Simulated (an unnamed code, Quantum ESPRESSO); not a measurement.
# BaO (P6_3/mmc): third-order response, part 3 of 4

Which lines does BaO (P6_3/mmc) show in Raman and infrared spectra?

Quantum ESPRESSO 8.0 development, patched; DFT LDA, scalar-relativistic, plane waves, PseudoDojo norm-conserving pseudopotentials.

So far, highest mode moved by the LO-TO term (cm⁻¹): step 9 (the LO-TO splitting (1 0 0)) 410. The relaxed cell has a = 3.720, c = 6.489 Å (conventional setting).

### 10. The LO-TO splitting (0 0 1)

dynmat.in reads:

```
 &input
    fildyn='g.dyn',
    asr='crystal',
    fileig='dynmat.eig',
    q(1)=0.0,
    q(2)=0.0,
    q(3)=1.0,
 /
```

On the command line:

```bash
$ dynmat.x -in dynmat.in > dynmat.out
```

Log:

```text
[banner, memory and clock lines left out]
Program DYNMAT v.8.0dev

     Reading Dynamical Matrix from file g.dyn
     ...Force constants read
     ...epsilon and Z* read
     ...Raman cross sections read
     Acoustic Sum Rule: || Z*(ASR) - Z*(orig)|| =    1.074353E-04
     Acoustic Sum Rule: ||dyn(ASR) - dyn(orig)||=    3.630328E-05

     Polarizability (A^3 units)
     multiply by 0.446398 for Clausius-Mossotti correction (not under assume_isolated = 'mt')
        22.406743   -0.000000    0.000000
        -0.000000   22.406743    0.000000
         0.000000    0.000000   24.244578

     IR activities are in (D/A)^2/amu units
     Raman activities are in A^4/amu units
     multiply Raman by 0.039709 for Clausius-Mossotti correction (not under assume_isolated = 'mt')

# mode   [cm-1]    [THz]      IR          Raman   depol.fact
    1     -0.00   -0.0000    0.0000         0.0000    0.7500
    2      0.00    0.0000    0.0000         0.0000    0.7500
    3      0.00    0.0000    0.0000         0.0000    0.6748
    4     88.93    2.6660    0.0000         4.4287    0.7500
    5     88.93    2.6660    0.0000         4.4287    0.7500
    6    175.14    5.2505    0.0000         0.0000    0.5633
    7    180.30    5.4054    0.0000         0.0000    0.7500
    8    180.30    5.4054    0.0000         0.0000    0.7500
    9    232.22    6.9619   19.1669         0.0000    0.7498
   10    232.22    6.9619   19.1669         0.0000    0.7500
   11    428.36   12.8419   28.5155         0.0000    0.1775
   12    438.67   13.1509    0.0000         0.0000    0.7500

[end of the log left out, with the tail of the file of modes that dynmat.x writes under the same name]
```

Numbers from this step:

```
highest mode moved by the LO-TO term : 428.4 cm⁻¹
```

Zone-centre frequencies as printed; negative means imaginary. Modes:

```
mode  frequency (cm⁻¹)
   1                 0
   2                 0
   3                 0
   4             88.93
   5             88.93
   6             175.1
   7             180.3
   8             180.3
   9             232.2
  10             232.2
  11             428.4
  12             438.7
```

The field moves one mode, from 156 to 428 cm⁻¹; the others stay.

### 11. Modes along a direction of q (1 1 1)

dynmat.in reads:

```
 &input
    fildyn='g.dyn',
    asr='crystal',
    fileig='dynmat.eig',
    q(1)=1.0,
    q(2)=1.0,
    q(3)=1.0,
 /
```

On the command line:

```bash
$ dynmat.x -in dynmat.in > dynmat.out
```

Log:

```text
[banners, grids, parts of the stress and lines that vanish by symmetry left out]
[banner, memory and clock lines left out]
Program DYNMAT v.8.0dev

     Reading Dynamical Matrix from file g.dyn
     ...Force constants read
     ...epsilon and Z* read
     ...Raman cross sections read
     Acoustic Sum Rule: || Z*(ASR) - Z*(orig)|| =    1.074353E-04
     Acoustic Sum Rule: ||dyn(ASR) - dyn(orig)||=    3.630328E-05

     Polarizability (A^3 units)
     multiply by 0.446398 for Clausius-Mossotti correction (not under assume_isolated = 'mt')
        22.406743   -0.000000    0.000000
        -0.000000   22.406743    0.000000
         0.000000    0.000000   24.244578

     IR activities are in (D/A)^2/amu units
     Raman activities are in A^4/amu units
     multiply Raman by 0.039709 for Clausius-Mossotti correction (not under assume_isolated = 'mt')

# mode   [cm-1]    [THz]      IR          Raman   depol.fact
    1     -0.00   -0.0000    0.0000         0.0000    0.7449
    2     -0.00   -0.0000    0.0000         0.0000    0.7499
[...]
11    415.23   12.4483   22.1862         0.0000    0.7490
   12    438.67   13.1509    0.0000         0.0000    0.7500

[end of the log left out, with the tail of the file of modes that dynmat.x writes under the same name]
```

Read from the output:

| Quantity | Value |
| --- | --- |
| highest mode moved by the LO-TO term | 415.2 cm⁻¹ |

Zone-centre frequencies as printed; negative means imaginary. Modes:

```
mode  frequency (cm⁻¹)
   1                 0
   2                 0
   3                 0
   4             88.93
   5             88.93
   6             175.1
   7             180.3
   8             180.3
   9             188.3
  10             232.2
  11             415.2
  12             438.7
```

The field moves 2 modes; the highest of them now lies at 415 cm⁻¹, where the highest that moved away lay at 232.

### 12. A second program

The same cell goes through another code at the same cutoff. The files are of one family, but the unnamed code's library holds files of its own making for some heavy elements, so those for Ba may differ. Its k mesh is centred on Γ.

This step: DFT LDA, scalar-relativistic, plane waves, norm-conserving pseudopotentials of its library (PseudoDojo's, some remade) (unnamed code).

input.yaml reads:

```yaml
crystal:
  lattice:
    - [3.719583687, 0.0, 0.0]
    - [-1.8597918445, 3.2212539639, 0.0]
    - [0.0, 0.0, 6.4891432724]
  atoms:
    - { symbol: Ba, position: [0.3333333333, 0.6666666667, 0.25] }
    - { symbol: Ba, position: [0.6666666667, 0.3333333333, 0.75] }
    - { symbol: O, position: [0.0, 0.0, 0.5] }
    - { symbol: O, position: [0.0, 0.0, 0.0] }
kpoints:
  mp_grid: { grid: [9, 9, 6] }
hamiltonian:
  xc: lda
  pseudopotentials: { kind: nc, accuracy: standard }
scf:
  occupations: { method: fixed }
output:
  eigenvalues: true
basis:
  ecutwfc: 1142.878
phonons:
  method: dfpt
  dielectric: true
  rigid_motions: translations
  raman: true
```

On the command line:

```bash
$ dft run input.yaml --threads 16 --pin off --max-ram 32768MiB --backend cpu --events-out ev --progress --plain --runs-dir out
```

Log:

```text
Warning: basis.ecutwfc = 1142.878 eV is below the records' recommended 1142.878222 eV, and the density's cutoff is lower with it unless basis.ecutrho_ratio is high enough to keep the records' density cutoff: compare with a run at a higher cutoff
Engine: dft, aarch64-unknown-linux-gnu
Pseudopotentials: kind: nc
Pseudopotential: Ba, nc, valence charge 10, recommended cutoff 770 eV (normal), Ba.nc.paw (PseudoDojo's, or run here from an input of PseudoDojo's; its table is named by hamiltonian.pseudopotentials.accuracy)
Pseudopotential: O, nc, valence charge 6, recommended cutoff 1142.878222 eV (normal), O.nc.paw (PseudoDojo's, or run here from an input of PseudoDojo's; its table is named by hamiltonian.pseudopotentials.accuracy)
Functional definition: SPW92
  exchange = slater_x
  correlation = pw_c
Crystal: 4 atoms, lattice volume = 77.751 Å³
Basis set: ecut = 1142.878 eV, 6833 PW (Γ), exchange–correlation on 90×90×144 points (8 copies of the dense FFT grid, shifted against one another)
Bands: 20, of which v1, the nominal top of the filled ones, is band 16 counted from 1 (15 counted from 0)
Symmetry: 24 space group operations
k-points: 140 of 486 (irreducible under 2 space group operations, time reversal used)
Non-local potential: Ba, projectors of the file, l = 0: 2, l = 1: 2, l = 2: 2, l = 3: 2
Non-local potential: O, projectors of the file, l = 0: 2, l = 1: 2, l = 2: 1
Initial density: superposition of atomic densities (chi_scale 0.1, normalization cell, long waves kept (reshape's long-wave potential 0.00 eV rms))
Initial wavefunctions: pseudopotential atomic-orbital guess
Functional: x = slater, c = lda
SCF iter   1: F=—  HF=-2433.916084 eV  |F-HF|=—  |Δ(HF+E_count)|=         —  Δρ=9.16e-2  dr2=5.45e0  ethr=3.10e-3  ⟨swp⟩=7.4  Hψ=15797  notcnv=0  defer=264
preconditioner: auto → Resta (q_TF=auto, 2.353 Å⁻¹)  ε∞=4.6  [insulator: Δε(μ)=1.362 eV  Ē_g=11.707 eV  n_scr=22 (ndim 8)  ℏωp=22.3 eV  f_vac=0.000  ε∞_Penn≈4.6]
SCF iter   2: F=—  HF=-2432.981538 eV  |F-HF|=—  |Δ(HF+E_count)|=   9.35e-1  Δρ=3.66e-2  dr2=1.09e0  ethr=3.10e-3  ⟨swp⟩=4.1  Hψ=7038  notcnv=0  defer=269
SCF iter   3: F=—  HF=-2432.771352 eV  |F-HF|=—  |Δ(HF+E_count)|=   2.10e-1  Δρ=1.30e-2  dr2=1.78e-1  ethr=3.10e-3  ⟨swp⟩=2.0  Hψ=3781  notcnv=0  defer=260
SCF iter   4: F=—  HF=-2432.738559 eV  |F-HF|=—  |Δ(HF+E_count)|=   3.28e-2  Δρ=3.56e-3  dr2=1.14e-2  ethr=5.57e-4  ⟨swp⟩=3.0  Hψ=5243  notcnv=0  defer=278
SCF iter   5: F=—  HF=-2432.736868 eV  |F-HF|=—  |Δ(HF+E_count)|=   1.69e-3  Δρ=9.63e-4  dr2=5.48e-4  ethr=3.55e-5  ⟨swp⟩=2.6  Hψ=4093  notcnv=0  defer=280
SCF iter   6: F=—  HF=-2432.736978 eV  |F-HF|=—  |Δ(HF+E_count)|=   1.10e-4  Δρ=1.37e-4  dr2=1.03e-5  ethr=1.71e-6  ⟨swp⟩=2.2  Hψ=5076  notcnv=0  defer=280
SCF iter   7: F=—  HF=-2432.736982 eV  |F-HF|=—  |Δ(HF+E_count)|=   3.91e-6  Δρ=5.72e-5  dr2=3.87e-6  ethr=3.22e-8  ⟨swp⟩=2.6  Hψ=5504  notcnv=0  defer=280
SCF iter   8: F=—  HF=-2432.736980 eV  |F-HF|=—  |Δ(HF+E_count)|=   1.72e-6  Δρ=8.46e-6  dr2=3.76e-8  ethr=1.21e-8  ⟨swp⟩=2.0  Hψ=3630  notcnv=0  defer=278
SCF iter   9: F=—  HF=-2432.737051 eV  |F-HF|=—  |Δ(HF+E_count)|=   7.08e-5  Δρ=2.02e-6  dr2=3.87e-9  ethr=1.18e-10  ⟨swp⟩=2.7  Hψ=5812  notcnv=0  defer=267
SCF iter  10: F=—  HF=-2432.737051 eV  |F-HF|=—  |Δ(HF+E_count)|=  4.21e-10  Δρ=5.65e-7  dr2=2.03e-10  ethr=1.21e-11  ⟨swp⟩=2.2  Hψ=4539  notcnv=0  defer=267
SCF iter  11: F=-2432.737051 eV  HF=-2432.737051 eV  |F-HF|=9.09e-13  |Δ(HF+E_count)|=  1.68e-11  Δρ=4.19e-8  dr2=8.40e-13  ethr=1.00e-12  ⟨swp⟩=17.8  Hψ=30237  notcnv=0
SCF 1 converged in 11 iterations: F = -2432.737051 eV  dr2 = 8.40e-13
NSCF: frozen V_eff on 4 k-points
DFPT response loops at Γ: preconditioner auto → Resta (q_TF=auto, 2.353 Å⁻¹)  ε∞=5.0 (no band partly filled); β = 1.00, the filter's whole step (`scf.mixing.beta` (0.50) is not read by the response loops at its default; to damp them type it under 1.00, their step now; it binds the ground state too); Broyden in place of MSR1
── the response to a field inside a basis, on 10×10×6 k-points: an SCF that follows is theirs, and a resumed run solves both again ──
Bands: 17, of which v1, the nominal top of the filled ones, is band 16 counted from 1 (15 counted from 0)
k-points: 90 of 600 (irreducible under 8 space group operations)
Initial density: handed on by an earlier stage of this run
Initial wavefunctions: pseudopotential atomic-orbital guess (no wavefunctions were taken with the density)
Eigensolver: Dense (90 Hₖ)
SCF iter   1: F=—  HF=-2432.729651 eV  |F-HF|=—  |Δ(HF+E_count)|=         —  Δρ=1.19e-4  dr2=1.07e-6  ethr=1.00e-1
preconditioner: auto → Resta (q_TF=auto, 2.353 Å⁻¹)  ε∞=5.5  [insulator: Δε(μ)=2.501 eV  Ē_g=10.505 eV  n_scr=22 (ndim 8)  ℏωp=22.3 eV  f_vac=0.000  ε∞_Penn≈5.5]
SCF iter   2: F=—  HF=-2432.729652 eV  |F-HF|=—  |Δ(HF+E_count)|=   1.65e-6  Δρ=6.20e-5  dr2=3.08e-7  ethr=3.35e-9
SCF iter   3: F=—  HF=-2432.729653 eV  |F-HF|=—  |Δ(HF+E_count)|=   6.55e-7  Δρ=2.65e-6  dr2=2.84e-9  ethr=9.63e-10
SCF iter   4: F=—  HF=-2432.729653 eV  |F-HF|=—  |Δ(HF+E_count)|=  6.44e-10  Δρ=1.40e-6  dr2=1.30e-9  ethr=8.89e-12
SCF iter   5: F=-2432.729653 eV  HF=-2432.729653 eV  |F-HF|=5.91e-12  |Δ(HF+E_count)|=  7.64e-11  Δρ=2.56e-7  dr2=5.23e-11  ethr=4.05e-12
SCF 1 converged in 5 iterations: F = -2432.729653 eV  dr2 = 5.23e-11
DFPT response loops at Γ: preconditioner auto → Resta (q_TF=auto, 2.353 Å⁻¹)  ε∞=4.9 (no band partly filled); β = 1.00, the filter's whole step (`scf.mixing.beta` (0.50) is not read by the response loops at its default; to damp them type it under 1.00, their step now; it binds the ground state too); Broyden in place of MSR1
DFPT response loops at Γ: mixed as the last ones told, above
DFPT response loops at Γ: preconditioner auto → Resta (q_TF=auto, 2.353 Å⁻¹)  ε∞=5.0 (no band partly filled); β = 1.00, the filter's whole step (`scf.mixing.beta` (0.50) is not read by the response loops at its default; to damp them type it under 1.00, their step now; it binds the ground state too); Broyden in place of MSR1
SCF converged after 11 iterations
Free energy (F): -2432.737051 eV
Harris-Foulkes:  -2432.737051 eV  (|F-HF|=9.09e-13)
Internal energy: -2432.737051 eV  (E = F + TS)
E sigma→0 (E₀):  -2432.737051 eV
Fermi energy:    9.378376 eV
--- Per-component energies (eV) ---
  E_band       = -1.331429
  E_kinetic    = 961.718872
  E_local      = -1237.168299  (includes V_loc(G=0)·N_el)
  E_nonlocal   = 73.785336
  E_hartree    = 371.768543
  E_xc         = -586.371605
  E_vxc        = -543.204450  (∫ρ·V_xc dr)
  E_ewald      = -2016.469899
  E_smearing   = -0.000000  (= −TS)
  E_closure    = 0.000000  (closes the sum)
  Σ components = -2432.737051   (vs F -2432.737051, Δ=0.00e0)
--- Band table (eV; the first three rows and the last of 140) ---
  k-point 0: bands = [... 12 lower, 8.2816, 8.3240, 8.3240, 9.3282, 12.7154, 13.1538, 13.5435, 14.7226]
  k-point 1: bands = [... 12 lower, 8.2756, 8.3125, 8.3125, 9.1042, 12.9415, 13.2055, 13.6836, 14.8434]
  k-point 2: bands = [... 12 lower, 8.2660, 8.2874, 8.2874, 8.5869, 13.3327, 13.3456, 14.1660, 15.1790]
  k-point 139: bands = [... 12 lower, 8.3719, 8.3719, 9.0613, 9.0613, 13.3010, 13.3010, 15.0522, 15.0522]
--- Phonons (Γ-DFPT): 4 representative perturbations + reference, on 140 of 486 k-points (Σ response iterations 13) ---
  k mesh reduced under 2 symmetry operations, with k and −k counted as one. Each operation leaves every solved perturbation unchanged. A smaller set is not considered because the run solves the response to a homogeneous field
  ASR residual: 7.284e-5 → 0.000e0 eV/Å²; symmetrization residual: 5.045e-6 eV/Å²
  ASR residual per site (eV/Å²): 1.97e-5 1.97e-5 7.28e-5 7.28e-5
  Γ frequencies (cm⁻¹): 0.00 0.00 0.00 83.69 83.69 140.23 165.00 165.00 172.97 215.24 215.24 434.23
  ε∞ (high-frequency dielectric tensor):
        4.598250     0.000000     0.000000
        0.000000     4.598250     0.000000
        0.000000     0.000000     4.842779
  ε⁰ (static dielectric tensor: ions relaxed, cell fixed):
       16.241179     0.000000    -0.000000
        0.000000    16.241179    -0.000000
       -0.000000    -0.000000    44.341422
  ε⁰ − ε∞ (ionic part):
       11.642930     0.000000    -0.000000
        0.000000    11.642930    -0.000000
       -0.000000    -0.000000    39.498643
  softest optical mode at Γ: 83.69 cm⁻¹; the repairs (sum rule, projections) moved no ω² at Γ by more than (1.51 cm⁻¹)²
  Born effective charges Z* (e; rows j = field, columns β = displacement):
    site 0:
         2.47115    0.00000   -0.00000
         0.00000    2.47115    0.00000
        -0.00000    0.00000    2.96529
    site 1:
         2.47115    0.00000   -0.00000
         0.00000    2.47115    0.00000
        -0.00000    0.00000    2.96529
    site 2:
        -2.47115   -0.00000   -0.00000
        -0.00000   -2.47115   -0.00000
        -0.00000    0.00000   -2.96529
    site 3:
        -2.47115   -0.00000    0.00000
        -0.00000   -2.47115    0.00000
         0.00000   -0.00000   -2.96529
  Z* charge neutrality: 2.917e-5 e pre-enforcement
  k-mesh period / interband length: 33.5 Å / 1.42 Å = 23.63 at k = (0.0000, 0.0000, 0.0000), direct gap 3.387 eV — 14 or more, which is no proof of convergence
  Raman tensors (in the event stream and the table raman_tensors.tsv): an entry may err by 6.9e-3 Å², one of the second-order susceptibility by 1.8e-20 pm/V (basis, points and sum rule); their sum over the sites missed zero by 8.882e-16 Å² ahead of its enforcement
  optical modes at Γ without the LO–TO term, one row a degenerate level:
      ω (cm⁻¹)  modes    IR ((D/Å)²/amu)  static Raman (Å⁴/amu)  depolarisation
         83.69      2             0.0000                 7.9025           0.750
        140.23      1            28.3135                 0.0000               —
        165.00      2             0.0000                 0.0000               —
        172.97      1             0.0000                 0.0000               —
        215.24      2            39.3267                 0.0000               —
        434.23      1             0.0000                 0.0000               —
  optical modes at Γ + LO–TO along q̂ = [1.0000, 0.0000, 0.0000]:
      ω (cm⁻¹)  modes    IR ((D/Å)²/amu)  static Raman (Å⁴/amu)  depolarisation
         83.69      2             0.0000                 7.9025           0.750
        140.23      1            28.3135                 0.0000               —
        165.00      2             0.0000                 0.0000               —
        172.97      1             0.0000                 0.0000               —
        215.24      1            19.6633                 0.0000               —
        404.52      1            19.6633                 0.0000               —
        434.23      1             0.0000                 0.0000               —
  optical modes at Γ + LO–TO along q̂ = [0.0000, 1.0000, 0.0000]:
      ω (cm⁻¹)  modes    IR ((D/Å)²/amu)  static Raman (Å⁴/amu)  depolarisation
         83.69      2             0.0000                 7.9025           0.750
        140.23      1            28.3135                 0.0000               —
        165.00      2             0.0000                 0.0000               —
        172.97      1             0.0000                 0.0000               —
        215.24      1            19.6633                 0.0000               —
        404.52      1            19.6633                 0.0000               —
        434.23      1             0.0000                 0.0000               —
  optical modes at Γ + LO–TO along q̂ = [0.0000, 0.0000, 1.0000]:
      ω (cm⁻¹)  modes    IR ((D/Å)²/amu)  static Raman (Å⁴/amu)  depolarisation
         83.69      2             0.0000                 7.9025           0.750
        165.00      2             0.0000                 0.0000               —
        172.97      1             0.0000                 0.0000               —
        215.24      2            39.3267                 0.0000               —
        424.32      1            28.3135                 0.0000               —
        434.23      1             0.0000                 0.0000               —
```

Run time: 3.5 min. Hardware: 16 threads; peak memory 8 GiB; 53 min of CPU time.

Read from the output:

```yaml
gap_on_the_k_mesh: 2.437 eV
sum_rule_residual_before_enforcement: 7.28e-5 eV/Å²
miss_of_the_charge_sum_rule: 2.92e-5 e
highest_optical_zone_centre_mode_no_lo_to_term: 434.2 cm⁻¹
lowest_optical_zone_centre_mode: 83.69 cm⁻¹
mean_high_frequency_dielectric_constant: 4.680
largest_born_charge_in_size_third_of_the_trace: 2.636 e
mean_static_dielectric_constant: 25.61
highest_mode_moved_by_the_lo_to_term: 424.3 cm⁻¹
```

(Part 3 of 4 ends here.)

[Host names and launcher messages were left out of these logs when they were recorded.]

[Logs are printed without paths, hosts, clocks, repeated set-up lines and the standing remarks that a program may print on its own settings, such as how far it seeks lower states.]

[Hosts, paths, dates, database ids (printed as entryN), source tags and the programs' standing remarks are cut or masked in the printed files.]
